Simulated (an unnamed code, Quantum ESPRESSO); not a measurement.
**ScB2 (P6/mmm): faulty phonon inputs**

Wanted: the program's answer to mistakes in the inputs for ScB2 (P6/mmm).

Method: DFT LDA, scalar-relativistic, plane waves, GBRV ultrasoft pseudopotentials, in Quantum ESPRESSO 7.5.

## (1) The starting structure

The structure is hexagonal, space group P6/mmm (No. 191). Conventional cell: a = 3.103 Å, b = 3.103 Å, c = 3.454 Å, α = 90.00°, β = 90.00°, γ = 120.00°. Nearest to Sc lie 12 B at 2.49 Å. B has 3 B at 1.79 Å and 6 Sc at 2.49 Å nearest. Farther neighbours are not listed.

## (2) Self-consistent run for the response

Perturbation theory inherits every error of the wavefunctions, so the threshold is set near the limit of the arithmetic. Occupations are smeared.

The input, scf.in:

```
&CONTROL
  calculation = 'scf'
  prefix      = 'x'
  outdir      = './tmp'
  pseudo_dir  = './pseudo'
  tprnfor     = .true.
  tstress     = .true.
/
&SYSTEM
  ibrav       = 0
  nat         = 3
  ntyp        = 2
  ecutwfc     = 40.0
  ecutrho     = 240.0
  occupations = 'smearing'
  smearing    = 'mv'
  degauss     = 0.02
/
&ELECTRONS
  conv_thr         = 1.0d-12
  mixing_beta      = 0.7
  electron_maxstep = 100
/
ATOMIC_SPECIES
 Sc     44.9559  Sc.upf
 B      10.8100  B.upf
CELL_PARAMETERS angstrom
     3.102626354    0.000000000    0.000000000
    -1.551313177    2.686953241    0.000000000
     0.000000000    0.000000000    3.454016503
ATOMIC_POSITIONS crystal
 Sc     0.000000000   0.000000000   0.000000000
 B      0.333333333   0.666666667   0.500000000
 B      0.666666667   0.333333333   0.500000000
K_POINTS automatic
 12 12 10 0 0 0
```

Launch:

```
OMP_NUM_THREADS=1 mpirun -n 4 pw.x -nk 4 -in scf.in > scf.out
```

What it wrote:

```text
[banners, grids, parts of the stress and lines that vanish by symmetry left out]
Program PWSCF v.7.5
     Message from routine setup:
     using ibrav=0 with symmetry is DISCOURAGED, use correct ibrav instead
[...]
kinetic-energy cutoff     =      40.0000  Ry
     charge density cutoff     =     240.0000  Ry
     scf convergence threshold =      1.0E-12
[...]
Exchange-correlation=  SLA  PZ   NOGX NOGC
                           (   1   1   0   0   0   0   0)
[...]
24 Sym. Ops., with inversion, found
[...]
number of k points=   114  Marzari-Vanderbilt smearing, width (Ry)=  0.0200
[...]
End of self-consistent calculation
[...]
the Fermi energy is    12.3819 ev
!    total energy              =    -107.27695335 Ry
[...]
convergence has been achieved in  13 iterations
[...]
atom    1 type  1   force =     0.00000000    0.00000000    0.00000000
     atom    2 type  2   force =    -0.00000000    0.00000000   -0.00000000
     atom    3 type  2   force =     0.00000000    0.00000000    0.00000000
     Total force =     0.000000     Total SCF correction =     0.000000
[...]
total   stress  (Ry/bohr**3)                   (kbar)     P=       -0.53
[...]
XML data file, charge density, pseudopotentials, collected wavefunctions

   JOB DONE.
```

Elapsed: 12 s, on 4 MPI ranks of Arm Neoverse N1, shared host.

Numbers from this step:

| Item | Value |
| --- | --- |
| volume per atom | 9.598 Å³ |
| pressure | -0.053 GPa |

The cell stands at -0.053 GPa, close enough for phonons.

## (3) Zone-centre response

At q = 0 one unit cell holds all displacements; symmetry groups them into irreducible representations that are solved one by one. With smeared occupations no response to a homogeneous field can be asked.

The input, ph.in:

```
phonons
&INPUTPH
  prefix       = 'x'
  outdir       = './tmp'
  fildyn       = 'g.dyn'
  tr2_ph       = 1.0d-18
  alpha_mix(1) = 0.4
  nmix_ph      = 8
/
0.000000000000 0.000000000000 0.000000000000
```

Launch:

```
OMP_NUM_THREADS=1 mpirun -n 4 ph.x -nk 4 -in ph.in > ph.out
```

What it wrote:

```text
[banners, grids, parts of the stress and lines that vanish by symmetry left out]
[banner, memory and clock lines left out]
Program PHONON v.7.5

     ./tmp/x.save/

     IMPORTANT: XC functional enforced from input :
     Exchange-correlation= PZ
                           (   1   1   0   0   0   0   0)
     Any further DFT definition will be discarded
     Please, verify this is what you really want

     G-vector sticks info

     Check: negative core charge=   -0.000003
     Reading collected, re-writing distributed wavefunctions in ./tmp/

     Number and degeneracy of irreps per q-point
       N         xq(1)         xq(2)         xq(3)   N irreps
       1   0.000000000   0.000000000   0.000000000       6
        1   2   1   1   2   2

     Calculation of q =    0.0000000   0.0000000   0.0000000

     phonons

     bravais-lattice index     =            0
     lattice parameter (alat)  =       5.8631  a.u.
     unit-cell volume          =     194.3169 (a.u.)^3
     number of atoms/cell      =            3
     number of atomic types    =            2
     kinetic-energy cut-off    =      40.0000  Ry
     charge density cut-off    =     240.0000  Ry
     convergence threshold     =      1.0E-18
     beta                      =       0.4000
     number of iterations used =            8
     Exchange-correlation= PZ
                           (   1   1   0   0   0   0   0)

     celldm(1)=    5.86311  celldm(2)=    0.00000  celldm(3)=    0.00000
     celldm(4)=    0.00000  celldm(5)=    0.00000  celldm(6)=    0.00000

     crystal axes: (cart. coord. in units of alat)
               a(1) = (  1.0000  0.0000  0.0000 )
               a(2) = ( -0.5000  0.8660  0.0000 )
               a(3) = (  0.0000  0.0000  1.1133 )

     reciprocal axes: (cart. coord. in units 2 pi/alat)
               b(1) = (  1.0000  0.5774 -0.0000 )
               b(2) = (  0.0000  1.1547  0.0000 )
               b(3) = (  0.0000 -0.0000  0.8983 )

     Atoms inside the unit cell:

     Cartesian axes

     site n.  atom      mass           positions (alat units)
        1  Sc     44.9559   tau(    1) = (    0.00000    0.00000    0.00000  )
        2  B      10.8100   tau(    2) = (   -0.00000    0.57735    0.55663  )
        3  B      10.8100   tau(    3) = (    0.50000    0.28868    0.55663  )

     Computing dynamical matrix for
                    q = (   0.0000000   0.0000000   0.0000000 )

     25 Sym.Ops. (with q -> -q+G )

     G cutoff =  208.9817  (  12231 G-vectors)     FFT grid: ( 30, 30, 36)
     G cutoff =  139.3211  (   6633 G-vectors)  smooth grid: ( 24, 24, 27)

     number of k points=   114  Marzari-Vanderbilt smearing, width (Ry)=  0.0200

     PseudoPot. # 1 for Sc read from file:
     ./pseudo/Sc.upf
     Pseudo is Ultrasoft + core correction, Zval = 11.0
     Using radial grid of  849 points,  6 beta functions with:
                l(1) =   0
                l(2) =   0
                l(3) =   1
                l(4) =   1
                l(5) =   2
                l(6) =   2
     Q(r) pseudized with  6 coefficients,  rinner =    1.200   1.200   1.200
                                                       1.200   1.200

     PseudoPot. # 2 for B  read from file:
     ./pseudo/B.upf
     Pseudo is Ultrasoft + core correction, Zval =  3.0
     Using radial grid of  781 points,  4 beta functions with:
                l(1) =   0
                l(2) =   0
                l(3) =   1
                l(4) =   1
     Q(r) pseudized with  8 coefficients,  rinner =    1.100   1.100   1.100

     Mode symmetry, D_6h(6/mmm) point group:

     Atomic displacements:
     There are    6 irreducible representations

     Representation     1      1 modes -  To be done

     Representation     2      2 modes -  To be done

     Representation     3      1 modes -  To be done

     Representation     4      1 modes -  To be done

     Representation     5      2 modes -  To be done

     Representation     6      2 modes -  To be done

     Alpha used in Ewald sum =   2.4000

     Representation #   1 mode #   1

     Self-consistent Calculation
      iter #   1   av.it.:   4.1
      thresh= 1.000E-02 alpha_mix =  0.400 |ddv_scf|^2 =  1.092E-07
      iter #   2   av.it.:   9.0
      thresh= 3.305E-05 alpha_mix =  0.400 |ddv_scf|^2 =  3.371E-08
      iter #   3   av.it.:   9.2
      thresh= 1.836E-05 alpha_mix =  0.400 |ddv_scf|^2 =  7.021E-10
      iter #   4   av.it.:   9.0
      thresh= 2.650E-06 alpha_mix =  0.400 |ddv_scf|^2 =  2.037E-13
      iter #   5   av.it.:   9.8
      thresh= 4.513E-08 alpha_mix =  0.400 |ddv_scf|^2 =  4.135E-14
      iter #   6   av.it.:   8.7
      thresh= 2.033E-08 alpha_mix =  0.400 |ddv_scf|^2 =  5.889E-18
      iter #   7   av.it.:   9.1
      thresh= 2.427E-10 alpha_mix =  0.400 |ddv_scf|^2 =  1.915E-18
      iter #   8   av.it.:   8.9
      thresh= 1.384E-10 alpha_mix =  0.400 |ddv_scf|^2 =  4.018E-22

     End of self-consistent calculation

     Convergence has been achieved

     Representation #   2 modes #   2   3

     Self-consistent Calculation
      iter #   1   av.it.:   4.9
      thresh= 1.000E-02 alpha_mix =  0.400 |ddv_scf|^2 =  2.485E-07
      iter #   2   av.it.:  10.2
      thresh= 4.985E-05 alpha_mix =  0.400 |ddv_scf|^2 =  3.705E-08
      iter #   3   av.it.:  10.5
      thresh= 1.925E-05 alpha_mix =  0.400 |ddv_scf|^2 =  8.800E-10
      iter #   4   av.it.:  10.4
      thresh= 2.966E-06 alpha_mix =  0.400 |ddv_scf|^2 =  1.126E-12
      iter #   5   av.it.:  11.0
      thresh= 1.061E-07 alpha_mix =  0.400 |ddv_scf|^2 =  1.993E-13
      iter #   6   av.it.:  11.4
      thresh= 4.464E-08 alpha_mix =  0.400 |ddv_scf|^2 =  2.065E-15
[...]
End of self-consistent calculation

     Convergence has been achieved

     Representation #   3 mode #   4

     Self-consistent Calculation
[...]
End of self-consistent calculation

     Convergence has been achieved

     Representation #   4 mode #   5

     Self-consistent Calculation
[...]
End of self-consistent calculation

     Convergence has been achieved

     Representation #   5 modes #   6   7

     Self-consistent Calculation
[...]
End of self-consistent calculation

     Convergence has been achieved

     Representation #   6 modes #   8   9

     Self-consistent Calculation
[...]
iter #   3   av.it.:  11.0
      thresh= 7.359E-05 alpha_mix =  0.400 |ddv_scf|^2 =  4.367E-09
      iter #   4   av.it.:  11.6
      thresh= 6.609E-06 alpha_mix =  0.400 |ddv_scf|^2 =  7.837E-12
      iter #   5   av.it.:  11.0
      thresh= 2.799E-07 alpha_mix =  0.400 |ddv_scf|^2 =  1.910E-12
      iter #   6   av.it.:  11.1
      thresh= 1.382E-07 alpha_mix =  0.400 |ddv_scf|^2 =  2.593E-14
      iter #   7   av.it.:  11.7
      thresh= 1.610E-08 alpha_mix =  0.400 |ddv_scf|^2 =  2.895E-17
      iter #   8   av.it.:  10.6
      thresh= 5.381E-10 alpha_mix =  0.400 |ddv_scf|^2 =  8.704E-18
      iter #   9   av.it.:  11.0
      thresh= 2.950E-10 alpha_mix =  0.400 |ddv_scf|^2 =  9.750E-21

     End of self-consistent calculation

     Convergence has been achieved

     Number of q in the star =    1
     List of q in the star:
          1   0.000000000   0.000000000   0.000000000

     Diagonalizing the dynamical matrix

     q = (    0.000000000   0.000000000   0.000000000 )

 **************************************************************************
     freq (    1) =      -0.240797 [THz] =      -8.032111 [cm-1]
     freq (    2) =      -0.240797 [THz] =      -8.032111 [cm-1]
     freq (    3) =      -0.230923 [THz] =      -7.702773 [cm-1]
     freq (    4) =      12.990357 [THz] =     433.311669 [cm-1]
     freq (    5) =      12.990357 [THz] =     433.311669 [cm-1]
     freq (    6) =      13.246937 [THz] =     441.870249 [cm-1]
     freq (    7) =      18.862097 [THz] =     629.171826 [cm-1]
     freq (    8) =      24.351281 [THz] =     812.271318 [cm-1]
     freq (    9) =      24.351281 [THz] =     812.271318 [cm-1]
 **************************************************************************

     Mode symmetry, D_6h(6/mmm) point group:

     freq (   1-   2) =         -8.0  [cm-1]   --> E_1u            I
     freq (   3-   3) =         -7.7  [cm-1]   --> A_2u            I
     freq (   4-   5) =        433.3  [cm-1]   --> E_1u            I
     freq (   6-   6) =        441.9  [cm-1]   --> A_2u            I
     freq (   7-   7) =        629.2  [cm-1]   --> B_1g
     freq (   8-   9) =        812.3  [cm-1]   --> E_2g            R
```

Elapsed: 2.7 min, on 4 MPI ranks.

This step gave:

```
largest acoustic frequency at the zone centre before the sum rule : -8.03 cm⁻¹
highest optical zone-centre mode (no LO-TO term)                  : 812.3 cm⁻¹
lowest optical zone-centre mode                                   : 433.3 cm⁻¹
```

The acoustic modes at Γ come out as far as 8.0 cm⁻¹ from zero, where they should vanish, a small numerical error.

## (4) Zone-centre response: no slash after the namelist

A fault is put into the input on purpose.

It starts from a fresh copy of the ground state of step 2.

The input, ph.in:

```
phonons
&INPUTPH
  prefix       = 'x'
  outdir       = './tmp'
  fildyn       = 'b.dyn'
  tr2_ph       = 1.0d-18
  alpha_mix(1) = 0.4
  nmix_ph      = 8

0.000000000000 0.000000000000 0.000000000000
```

What it wrote:

```text
[banner, memory and clock lines left out]
Program PHONON v.7.5

 %%%%%%%%%%%%%%%%%%%%%%%%%%%%%%%%%%%%%%%%%%%%%%%%%%%%%%%%%%%%%%%%%%%%%%%%%%%%%%
     Error in routine  read_namelists (1):
      bad line in namelist &inputph: "0.000000000000 0.000000000000 0.000000000000" (error could be in the previous line)
 %%%%%%%%%%%%%%%%%%%%%%%%%%%%%%%%%%%%%%%%%%%%%%%%%%%%%%%%%%%%%%%%%%%%%%%%%%%%%%

     stopping ...
```

The job ended after 0.53 s (4 MPI ranks).

The program refused the input: “Error in routine read_namelists (1): bad line in namelist &inputph: "0.000000000000 0.000000000000 0.000000000000" (error could be in the previous line)”.

The fault: no slash after the namelist.

A Fortran namelist ends with a slash.

## (5) Self-consistent run for the response: one k-point

A fault is put into the input on purpose.

scf.in: that of step 2 with these lines changed.

```diff
@@ -19,5 +19,5 @@
 &ELECTRONS
-  conv_thr         = 1.0d-12
+  conv_thr         = 1.0d-10
   mixing_beta      = 0.7
-  electron_maxstep = 100
+  electron_maxstep = 60
 /
@@ -35,2 +35,2 @@
 K_POINTS automatic
- 12 12 10 0 0 0
+ 1 1 1 0 0 0
```

Launch:

```
OMP_NUM_THREADS=1 mpirun -n 4 pw.x -nk 1 -in scf.in > scf.out
```

What it wrote:

```text
[banners, grids, parts of the stress and lines that vanish by symmetry left out]
[banner, memory and clock lines left out]
Program PWSCF v.7.5

[...]
kinetic-energy cutoff     =      40.0000  Ry
     charge density cutoff     =     240.0000  Ry
     scf convergence threshold =      1.0E-10
[...]
Exchange-correlation=  SLA  PZ   NOGX NOGC
                           (   1   1   0   0   0   0   0)
[...]
24 Sym. Ops., with inversion, found
[...]
number of k points=     1  Marzari-Vanderbilt smearing, width (Ry)=  0.0200
[...]
End of self-consistent calculation
[...]
the Fermi energy is    12.3132 ev
!    total energy              =    -106.58785116 Ry
[...]
convergence has been achieved in  11 iterations
[...]
atom    1 type  1   force =     0.00000000   -0.00000000   -0.00000000
     atom    2 type  2   force =     0.00000000    0.00000000    0.00000000
     atom    3 type  2   force =     0.00000000   -0.00000000   -0.00000000
     Total force =     0.000000     Total SCF correction =     0.000000
[...]
total   stress  (Ry/bohr**3)                   (kbar)     P=      286.25
[...]
XML data file, charge density, pseudopotentials, collected wavefunctions
```

It took 1.4 s on 4 MPI ranks.

The run ended normally, but on settings that are not sound.

The fault: one k-point; the pressure is 28.62 GPa against -0.053 GPa in the sound run.

One point can't stand for the zone of a small cell; the mesh has to be converged.

## (6) Linear response at Γ: one k-point

The response is run on the faulty ground state of the step before.

It starts from a fresh copy of the ground state of step 5.

ph.in: that of step 4 with these lines changed.

```diff
@@ -8,3 +8,4 @@
   nmix_ph      = 8
-
+  niter_ph     = 50
+/
 0.000000000000 0.000000000000 0.000000000000
```

Launch:

```
OMP_NUM_THREADS=1 mpirun -n 4 ph.x -nk 1 -in ph.in > ph.out
```

What it wrote:

```text
[banners, grids, parts of the stress and lines that vanish by symmetry left out]
[banner, memory and clock lines left out]
Program PHONON v.7.5

[...]
Exchange-correlation= PZ
                           (   1   1   0   0   0   0   0)
[...]
kinetic-energy cut-off    =      40.0000  Ry
     charge density cut-off    =     240.0000  Ry
     convergence threshold     =      1.0E-18
[...]
Exchange-correlation= PZ
                           (   1   1   0   0   0   0   0)
[...]
q = (   0.0000000   0.0000000   0.0000000 )
     25 Sym.Ops. (with q -> -q+G )
     G cutoff =  208.9817  (   3057 G-vectors)     FFT grid: ( 30, 30, 36)
     G cutoff =  139.3211  (   1659 G-vectors)  smooth grid: ( 24, 24, 27)
     number of k points=     1  Marzari-Vanderbilt smearing, width (Ry)=  0.0200
[...]
Mode symmetry, D_6h(6/mmm) point group:
[...]
Representation #   1 mode #   1
[...]
End of self-consistent calculation
[...]
Representation #   6 mode #   6
[...]
End of self-consistent calculation
     Convergence has been achieved
[...]
q = (    0.000000000   0.000000000   0.000000000 )
[...]
freq (    1) =     -21.111840 [THz] =    -704.215172 [cm-1]
     freq (    2) =      -0.284731 [THz] =      -9.497618 [cm-1]
     freq (    3) =      -0.215452 [THz] =      -7.186720 [cm-1]
     freq (    4) =      -0.214728 [THz] =      -7.162558 [cm-1]
     freq (    5) =      17.258902 [THz] =     575.695010 [cm-1]
     freq (    6) =      17.258925 [THz] =     575.695782 [cm-1]
     freq (    7) =      21.463976 [THz] =     715.961178 [cm-1]
     freq (    8) =      28.697284 [THz] =     957.238361 [cm-1]
     freq (    9) =      28.697303 [THz] =     957.239004 [cm-1]
[...]
Mode symmetry, D_6h(6/mmm) point group:
     freq (   1-   1) =       -704.2  [cm-1]   -->   ?
     freq (   2-   2) =         -9.5  [cm-1]   -->   ?
     freq (   3-   3) =         -7.2  [cm-1]   -->   ?
     freq (   4-   4) =         -7.2  [cm-1]   -->   ?
     freq (   5-   5) =        575.7  [cm-1]   -->   ?
     freq (   6-   6) =        575.7  [cm-1]   -->   ?
     freq (   7-   7) =        716.0  [cm-1]   --> B_1g
     freq (   8-   9) =        957.2  [cm-1]   --> E_2g            R
```

Elapsed: 5 s, on 4 MPI ranks.

The program raised no error, yet the settings are not those of a careful run.

The fault: one k-point; the modes run from -704 to 957 cm⁻¹, where the sound run has -8 to 812 cm⁻¹.

One point can't stand for the zone of a small cell; the mesh has to be converged.

## (7) What came out

| Property | Result |
| --- | --- |
| No slash after the namelist (ph.x) | refused: Error in routine read_namelists (1): bad line in namelist &inputph: "0.000000000000 0.000000000000 0.000000000000" (error could be in the previous line) |
| One k-point (pw.x) | ran to the end; the pressure is 28.62 GPa against -0.053 GPa in the sound run |
| One k-point (ph.x) | ran to the end; the modes run from -704 to 957 cm⁻¹, where the sound run has -8 to 812 cm⁻¹ |

An error message ends the chain for no slash after the namelist. It runs on without an error for one k-point; there the results, not the exit status, have to be read.

[Host names and launcher messages were left out of these logs when they were recorded.]

[Logs are printed without paths, hosts, clocks, repeated set-up lines and the standing remarks that a program may print on its own settings, such as how far it seeks lower states.]

[Hosts, paths, dates, database ids (printed as entryN), source tags and the programs' standing remarks are cut or masked in the printed files.]
